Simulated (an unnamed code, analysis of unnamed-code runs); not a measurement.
Entries from a set of simulations; values are calculated unless marked as measured.

**Core levels around Bi_Al in AlN (P6_3mc)**

The cell holds 72 atoms: 35 Al, 36 N and 1 Bi. Cell: a = 9.389 Å, b = 9.389 Å, c = 10.035 Å, α = 90.0°, β = 90.0°, γ = 120.0°. It derives from AlN (space group P6_3mc). Nearest the centre at fractional (0.444, 0.556, 0.500): Bi34 at 0.11 Å, N43 at 2.17 Å, N11 at 2.17 Å, N35 at 2.18 Å, N40 at 2.58 Å, N36 at 3.15 Å, Al42 at 3.16 Å, Al10 at 3.16 Å.

- method: plane-wave PAW DFT, PBE; core-level binding energies by total-energy differences with a full core hole, atom by atom; PAW set soft_1
- program: unnamed code
- settings: cutoff 420 eV, 1×1×1 k-mesh, smearing width 0.01 eV, host energy dense -462.13 eV/atom, host miss at planned k 0.0460777 eV/atom, planned k 1x1x1 Gamma-centred, labelled N_a: 54, Al_b: 53, Bi_c: 33, N_d: 42, N_e: 39, N_f: 35, Al_g: 41, PAW set soft 1, cell from the host's, relaxed in a run of its own
- cost: 1 run, 89 s in all on 4 threads of Arm Neoverse V2, shared host (the runs of this entry)
- notes: One k-point samples the zone, so gaps and level spacings can miss the band edges. Keep in mind: sampling at the zone centre alone can move energies of charged and open-shell states by tenths of an eV or more in cells of this size; PBE makes the gap too small and tends to spread out bound carriers; spin–orbit coupling, which can matter with heavy atoms, is left out.
- shift of N 1s on N40, 2.6 Å from the centre: -0.76 eV
- shift of N 1s on N43, 2.2 Å from the centre: -0.48 eV
- shift of N 1s on N36, 3.1 Å from the centre: -0.13 eV
- shift of Al 2p on Al42, 3.2 Å from the centre: -0.13 eV

The largest shift is -0.76 eV, on N40: a lower binding energy, as for an atom that has gained charge or whose hole is screened by the defect's electrons. Total-energy differences hold the final-state screening. The far atom is only some ångströms off, so it stands for the bulk roughly; holes see their images.

[Hosts, paths, dates, database ids (printed as entryN), source tags and the programs' standing remarks are cut or masked in the printed files.]
